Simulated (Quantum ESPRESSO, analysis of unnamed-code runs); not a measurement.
## A hop of H in Ge3N4 (P6_3/m), charge +1 (Quantum ESPRESSO)

Aim: the barrier of one jump in Ge3N4 (P6_3/m) at charge +1: H transfer from N to N. The model is a cell of 56 host atoms with 1 H put in; H is the atom that moves.

Method: Quantum ESPRESSO plane-wave DFT, PBEsol, GBRV 1.5 PBEsol potentials; nudged elastic band between two relaxed defect structures at fixed charge in a uniform background, in Quantum ESPRESSO 7.5.

### Step 1. The starting structure

The cell holds 57 atoms: 24 Ge, 32 N and 1 H. Its edges and angles: a = 8.056 Å, b = 8.056 Å, c = 12.338 Å, α = 90.0°, β = 90.0°, γ = 120.0°. It derives from Ge3N4 (space group P6_3/m). Nearest the centre at fractional (0.332, 0.847, 0.562): H57 at 0.43 Å, Ge34 at 1.11 Å, N41 at 1.47 Å, N36 at 1.48 Å, Ge30 at 2.18 Å, N40 at 2.65 Å, N26 at 2.65 Å, Ge19 at 2.79 Å. The cell carries charge +1.

The cell's shortest repeat is 8.1 Å.

### Step 2. Relaxation of the start point, charge +1

A barrier is counted from a minimum, so both ends are relaxed first. Small random displacements break the symmetry of the ideal sites, so that the defect can distort if it gains by it. The charge of +1 is set by the electron count, and a uniform background keeps the cell neutral.

Input file pw.in:

```
&CONTROL
  calculation = 'relax'
  prefix = 'pwscf'
  outdir = './tmp'
  pseudo_dir = './pseudo'
  tprnfor = .true.
  disk_io = 'low'
  nstep = 70
  forc_conv_thr = 0.00078
  etot_conv_thr = 0.0001
/
&SYSTEM
  ibrav = 0
  nat = 57
  ntyp = 3
  ecutwfc = 40
  ecutrho = 324
  nbnd = 252
  occupations = 'fixed'
  tot_charge = 1
  nosym = .true.
/
&ELECTRONS
  conv_thr = 6d-08
  electron_maxstep = 100
  mixing_beta = 0.5
/
&IONS
  ion_dynamics = 'bfgs'
/
ATOMIC_SPECIES
Ge    72.6300 ge_pbesol_v1.4.uspp.F.UPF
N     14.0070 n_pbesol_v1.2.uspp.F.UPF
H      1.0080 h_pbesol_v1.4.uspp.F.UPF
CELL_PARAMETERS angstrom
   8.0564825083    0.0000000000    0.0000000000
  -4.0282412042    6.9771185142    0.0000000000
   0.0000000000    0.0000000000   12.3376563765
ATOMIC_POSITIONS crystal
Ge     0.8270324475    0.2370771500    0.1883960188
Ge     0.5912403250    0.8322808503    0.0635306529
Ge     0.2359721129    0.4095141888    0.0619579093
Ge     0.7599346515    0.5891831366    0.1875051623
Ge     0.4041900301    0.1666612900    0.1892151134
Ge     0.1727530149    0.7650139546    0.0640316073
N      0.6656908488    0.3338096541    0.1852171068
N      0.3297400287    0.6628398026    0.0623395543
N      0.6703758466    0.9779584994    0.1884577978
N      0.6923879523    0.6707198020    0.0621736066
N      0.9708340765    0.3006891982    0.0622073822
N      0.0279703290    0.6982425460    0.1892378469
N      0.3310857183    0.0263433210    0.0649000862
N      0.3027719875    0.3301792702    0.1853556297
Ge     0.8347661807    0.2392937573    0.4379203019
Ge     0.5939544542    0.8331910363    0.3143459667
Ge     0.2330176165    0.4035798830    0.3122998876
Ge     0.7608257226    0.5904178073    0.4357725577
Ge     0.4043680299    0.1651797008    0.4373440589
Ge     0.1690443341    0.7589395522    0.3126765461
N      0.6665444465    0.3368698484    0.4381235599
N      0.3304804391    0.6677263306    0.3116789201
N      0.6733826127    0.9760303598    0.4363945104
N      0.6986351002    0.6735905660    0.3123504980
N      0.9732709669    0.3019634909    0.3106186618
N      0.0220133834    0.6921467386    0.4382681531
N      0.3339007113    0.0289084929    0.3136324079
N      0.3070915286    0.3307078723    0.4356011458
Ge     0.8338429247    0.2403615977    0.6886732468
Ge     0.5917495614    0.8263132319    0.5628529364
Ge     0.2330403768    0.4048867521    0.5631786167
Ge     0.7637821175    0.5927310771    0.6897590136
Ge     0.4100662913    0.1691581910    0.6880956368
Ge     0.1732792260    0.7642004077    0.5614327062
N      0.6704312560    0.3342908835    0.6885077768
N      0.3330884960    0.6635430210    0.5610673156
N      0.6675453533    0.9764691316    0.6872716989
N      0.6961419170    0.6704817488    0.5601351108
N      0.9770154597    0.3063735477    0.5606742246
N      0.0234727124    0.6911008661    0.6878307773
N      0.3284789609    0.0279549647    0.5618101081
N      0.3016570626    0.3309037559    0.6886963058
Ge     0.8303701858    0.2407926941    0.9375383901
Ge     0.5971810104    0.8331735370    0.8114730603
Ge     0.2352216941    0.4085859783    0.8135292792
Ge     0.7653567419    0.5970196365    0.9362873005
Ge     0.4096294714    0.1689681167    0.9386423859
Ge     0.1706486755    0.7620325282    0.8103492298
N      0.6689127108    0.3316006698    0.9384066059
N      0.3302099398    0.6659787887    0.8109292972
N      0.6714826273    0.9721743605    0.9384549400
N      0.6936573690    0.6680567187    0.8103063591
N      0.9751290139    0.3081848015    0.8112328392
N      0.0217309946    0.6930976738    0.9367279864
N      0.3280263972    0.0226342260    0.8109480211
N      0.3083334450    0.3314705400    0.9386300827
H      0.3281202765    0.7922243805    0.5630830142
K_POINTS gamma
```

Run with:

```sh
> OMP_NUM_THREADS=1 mpirun -n 4 pw.x -in pw.in > pw.out
```

Log:

```text
[shortened: banners, details of potentials and solvers, and blank lines are left out]
     gamma-point specific algorithms are used
     one sub-group per band group will be used
     scalapack distributed-memory algorithm (size of sub-group:  2*  2 procs)
     bravais-lattice index     =            0
     lattice parameter (alat)  =      15.2245  a.u.
     unit-cell volume          =    4680.0537 (a.u.)^3
     number of atoms/cell      =           57
     number of atomic types    =            3
     number of electrons       =       496.00
     number of Kohn-Sham states=          252
     kinetic-energy cutoff     =      40.0000  Ry
     charge density cutoff     =     324.0000  Ry
     scf convergence threshold =      6.0E-08
     mixing beta               =       0.5000
     number of iterations used =            8  plain     mixing
     energy convergence thresh.=      1.0E-04
     force convergence thresh. =      7.8E-04
     Exchange-correlation= SLA  PW   PSX  PSC
                           (   1   4  10   8   0   0   0)
     nstep                     =           70
     crystal axes: (cart. coord. in units of alat)
               a(1) = (   1.000000   0.000000   0.000000 )
               a(2) = (  -0.500000   0.866025   0.000000 )
               a(3) = (   0.000000   0.000000   1.531395 )
     PseudoPot. # 1 for Ge read from file:
     ge_pbesol_v1.4.uspp.F.UPF
     Pseudo is Ultrasoft + core correction, Zval = 14.0
[...]
PseudoPot. # 2 for N  read from file:
     n_pbesol_v1.2.uspp.F.UPF
     Pseudo is Ultrasoft + core correction, Zval =  5.0
     PseudoPot. # 3 for H  read from file:
     h_pbesol_v1.4.uspp.F.UPF
     Pseudo is Ultrasoft, Zval =  1.0
     atomic species   valence    mass     pseudopotential
     Ge               14.00    72.63000     Ge( 1.00)
     N                 5.00    14.00700     N ( 1.00)
     H                 1.00     1.00800     H ( 1.00)
     No symmetry found
     site n.     atom                  positions (alat units)
         1        Ge     tau(   1) = (   0.7084939   0.2053148   0.2885087  )
         2        Ge     tau(   2) = (   0.1750999   0.7207764   0.0972905  )
         3        Ge     tau(   3) = (   0.0312150   0.3546497   0.0948820  )
         4        Ge     tau(   4) = (   0.4653431   0.5102476   0.2871445  )
         5        Ge     tau(   5) = (   0.3208594   0.1443329   0.2897631  )
         6        Ge     tau(   6) = (  -0.2097540   0.6625215   0.0980577  )
         7        N      tau(   7) = (   0.4987860   0.2890876   0.2836405  )
         8        N      tau(   8) = (  -0.0016799   0.5740361   0.0954665  )
[...]
number of k points=     1
                       cart. coord. in units 2pi/alat
        k(    1) = (   0.0000000   0.0000000   0.0000000), wk =   2.0000000
     Dense  grid:   230557 G-vectors     FFT dimensions: (  90,  90, 135)
     Smooth grid:    79898 G-vectors     FFT dimensions: (  64,  64,  96)
     Check: negative core charge=   -0.000001
     starting charge     496.9803, renormalised to     496.0000
     Self-consistent Calculation
     iteration #  1     ecut=    40.00 Ry     beta= 0.50
     total energy              =   -5756.57841130 Ry
     estimated scf accuracy    <      15.34937233 Ry
     iteration #  2     ecut=    40.00 Ry     beta= 0.50
     total energy              =   -5761.10666035 Ry
     estimated scf accuracy    <       1.84703308 Ry
     iteration #  3     ecut=    40.00 Ry     beta= 0.50
     total energy              =   -5761.27666679 Ry
     estimated scf accuracy    <       0.18722311 Ry
[...]
estimated scf accuracy    <       0.00000039 Ry
[... 414 further cycles ...]
     iteration #  5     ecut=    40.00 Ry     beta= 0.50
     total energy              =   -5761.91544887 Ry
     estimated scf accuracy    <       0.00000006 Ry
     iteration #  6     ecut=    40.00 Ry     beta= 0.50
     total energy              =   -5761.91544888 Ry
     estimated scf accuracy    <          4.9E-09 Ry
     iteration #  7     ecut=    40.00 Ry     beta= 0.50
     End of self-consistent calculation
          k = 0.0000 0.0000 0.0000 (  9990 PWs)   bands (ev):
   -15.9985 -15.9774 -15.9740 -15.9732 -15.9694 -15.9684 -15.9667 -15.9245
   -15.9236 -15.8386 -15.8375 -15.8271 -15.8194 -15.8139 -15.8128 -15.7703
   -15.7605 -15.7552 -15.7546 -15.7532 -15.7427 -15.7414 -15.7411 -15.7138
   -15.7118 -15.7110 -15.6911 -15.6896 -15.6892 -15.6876 -15.6771 -15.6762
   -15.6596 -15.6571 -15.6563 -15.6476 -15.6446 -15.6437 -15.6369 -15.6365
   -15.6317 -15.6181 -15.6168 -15.6165 -15.6133 -15.6032 -15.6027 -15.5991
   -15.5985 -15.5944 -15.5925 -15.5921 -15.5864 -15.5816 -15.5808 -15.5751
   -15.5712 -15.5705 -15.5696 -15.5610 -15.5602 -15.5597 -15.5492 -15.5466
[...]
highest occupied, lowest unoccupied level (ev):     8.7165   10.8317
!    total energy              =   -5761.91544888 Ry
     estimated scf accuracy    <          4.3E-10 Ry
     The total energy is the sum of the following terms:
     one-electron contribution =   -3480.46122183 Ry
     hartree contribution      =    2171.24480258 Ry
     xc contribution           =   -1558.85100118 Ry
     ewald contribution        =   -2893.84802844 Ry
     convergence has been achieved in   7 iterations
     Forces acting on atoms (cartesian axes, Ry/au):
     atom    1 type  1   force =     0.00016628    0.00017222    0.00005800
     atom    2 type  1   force =    -0.00009483   -0.00005007    0.00003177
     atom    3 type  1   force =     0.00030151   -0.00007065    0.00006661
     atom    4 type  1   force =     0.00040933    0.00018158    0.00027604
     atom    5 type  1   force =     0.00011222    0.00014803    0.00000912
     atom    6 type  1   force =     0.00002971   -0.00043354   -0.00010448
     atom    7 type  2   force =     0.00014940    0.00009824    0.00023493
     atom    8 type  2   force =     0.00004597   -0.00018979    0.00012385
[...]
Total force =     0.004154     Total SCF correction =     0.000077
     Energy error            =      5.9E-05 Ry
     Gradient error          =      1.4E-03 Ry/Bohr
     number of scf cycles    =  54
     number of bfgs steps    =  53
     energy             old  =   -5761.9153899655 Ry
     energy             new  =   -5761.9154488765 Ry
     CASE: energy            _new < energy            _old
     new trust radius        =       0.0051989615 bohr
     new conv_thr            =       0.0000000006 Ry
ATOMIC_POSITIONS (crystal)
Ge               0.8250273955        0.2331464069        0.1851087551
Ge               0.5936867333        0.8280710797        0.0606850486
Ge               0.2314159277        0.4080986495        0.0606269164
Ge               0.7684277444        0.5964488482        0.1851799703
Ge               0.4053080123        0.1768395251        0.1851119424
Ge               0.1739052414        0.7707983625        0.0607393265
N                0.6663324292        0.3354873132        0.1859320514
N                0.3328573606        0.6689114483        0.0576714057
[...]
Check: negative core charge=   -0.000001
     Self-consistent Calculation
     iteration #  1     ecut=    40.00 Ry     beta= 0.50
     total energy              =   -5761.91547054 Ry
     estimated scf accuracy    <       0.00002372 Ry
     iteration #  2     ecut=    40.00 Ry     beta= 0.50
     total energy              =   -5761.91547302 Ry
     estimated scf accuracy    <       0.00000218 Ry
     iteration #  3     ecut=    40.00 Ry     beta= 0.50
     total energy              =   -5761.91547338 Ry
     estimated scf accuracy    <       0.00000056 Ry
[...]
estimated scf accuracy    <       0.00000009 Ry
     iteration #  5     ecut=    40.00 Ry     beta= 0.50
     total energy              =   -5761.91547349 Ry
     estimated scf accuracy    <       0.00000002 Ry
     iteration #  6     ecut=    40.00 Ry     beta= 0.50
     total energy              =   -5761.91547349 Ry
     estimated scf accuracy    <          1.3E-09 Ry
     iteration #  7     ecut=    40.00 Ry     beta= 0.50
     End of self-consistent calculation
          k = 0.0000 0.0000 0.0000 (  9990 PWs)   bands (ev):
   -15.9976 -15.9763 -15.9729 -15.9724 -15.9684 -15.9678 -15.9660 -15.9236
   -15.9229 -15.8376 -15.8369 -15.8263 -15.8186 -15.8130 -15.8124 -15.7708
   -15.7609 -15.7555 -15.7548 -15.7533 -15.7427 -15.7418 -15.7414 -15.7133
   -15.7115 -15.7109 -15.6907 -15.6899 -15.6893 -15.6872 -15.6766 -15.6759
   -15.6596 -15.6573 -15.6564 -15.6476 -15.6442 -15.6435 -15.6365 -15.6362
   -15.6314 -15.6181 -15.6167 -15.6165 -15.6133 -15.6035 -15.6028 -15.5992
   -15.5986 -15.5948 -15.5928 -15.5925 -15.5870 -15.5820 -15.5810 -15.5756
   -15.5709 -15.5704 -15.5696 -15.5610 -15.5601 -15.5600 -15.5491 -15.5465
[...]
highest occupied, lowest unoccupied level (ev):     8.7169   10.8314
!    total energy              =   -5761.91547349 Ry
     estimated scf accuracy    <          1.4E-10 Ry
     The total energy is the sum of the following terms:
     one-electron contribution =   -3480.47356051 Ry
     hartree contribution      =    2171.25166877 Ry
     xc contribution           =   -1558.84904131 Ry
     ewald contribution        =   -2893.84454045 Ry
     convergence has been achieved in   7 iterations
     Forces acting on atoms (cartesian axes, Ry/au):
     atom    1 type  1   force =     0.00005953    0.00018469    0.00025440
     atom    2 type  1   force =     0.00015931   -0.00014429    0.00004003
     atom    3 type  1   force =     0.00001017   -0.00022904    0.00001024
     atom    4 type  1   force =     0.00030217    0.00014864    0.00022708
     atom    5 type  1   force =     0.00027045    0.00005094    0.00015621
     atom    6 type  1   force =    -0.00010830   -0.00024508   -0.00021237
     atom    7 type  2   force =     0.00014885    0.00014232    0.00015684
     atom    8 type  2   force =     0.00002144   -0.00014306    0.00010254
[...]
Total force =     0.003057     Total SCF correction =     0.000049
     Energy error            =      2.5E-05 Ry
     Gradient error          =      6.8E-04 Ry/Bohr
     bfgs converged in  55 scf cycles and  54 bfgs steps
     (criteria: energy <  1.0E-04 Ry, force <  7.8E-04 Ry/Bohr)
     End of BFGS Geometry Optimization
     Final energy             =   -5761.9154734938 Ry
Begin final coordinates
ATOMIC_POSITIONS (crystal)
Ge               0.8250273955        0.2331464069        0.1851087551
Ge               0.5936867333        0.8280710797        0.0606850486
Ge               0.2314159277        0.4080986495        0.0606269164
Ge               0.7684277444        0.5964488482        0.1851799703
Ge               0.4053080123        0.1768395251        0.1851119424
Ge               0.1739052414        0.7707983625        0.0607393265
N                0.6663324292        0.3354873132        0.1859320514
N                0.3328573606        0.6689114483        0.0576714057
[...]
End final coordinates
   JOB DONE.
```

Run time: 18 min. Hardware: 4 MPI ranks of Arm Neoverse V2, shared host; peak memory 1.4 GiB; 72 min of CPU time.

Step by step (22 of 55):

```
step  energy less that of the first step (eV)
   0                                   0.0000
   3                                  -5.2395
   5                                  -5.4446
   8                                  -5.6230
  10                                  -5.8196
  13                                  -6.3485
  15                                  -6.5195
  18                                  -6.6420
  21                                  -6.7207
  23                                  -6.7897
  26                                  -6.8532
  28                                  -6.9821
  31                                  -7.2112
  33                                  -7.5667
  36                                  -8.0383
  39                                  -8.1548
  41                                  -8.1853
  44                                  -8.2172
  46                                  -8.2271
  49                                  -8.2321
  51                                  -8.2342
  54                                  -8.2363
```

The atoms that moved most (Å):

```
atom      dx      dy      dz  length
 H57   0.538  -0.859   1.285   1.637
 N36  -0.022   0.038   0.205   0.209
 N50   0.012   0.022  -0.159   0.161
Ge34  -0.104   0.077  -0.023   0.131
Ge30   0.082   0.066  -0.041   0.113
 N27  -0.082   0.028  -0.043   0.096
 N13  -0.061   0.046  -0.055   0.094
 Ge5  -0.032   0.071  -0.051   0.093
```

Neighbours of H57 at the end:

```
atom  distance (Å)
 N36         1.105
 N50         1.614
Ge30         2.337
Ge34         2.338
Ge31         2.339
Ge45         2.576
Ge44         2.576
Ge48         2.578
 N42         2.610
 N37         2.611
 N40         2.612
```

Read from the output:

| Quantity | Value |
| --- | --- |
| highest filled level | 8.717 eV |
| lowest empty level | 10.83 eV |
| r.m.s. move of the farther half of the atoms | 0.04347 Å |
| largest move from the ideal geometry of this structure, a common shift of the far atoms taken out | 1.670 Å |

The relaxation gained 8.236 eV and ended with a largest force component of 0.017 eV/Å.

(Part 1 of 3 ends here.)

[Logs are printed without paths, hosts, clocks, repeated set-up lines and the standing remarks that a program may print on its own settings, such as how far it seeks lower states.]

[Hosts, paths, dates, database ids (printed as entryN), source tags and the programs' standing remarks are cut or masked in the printed files.]
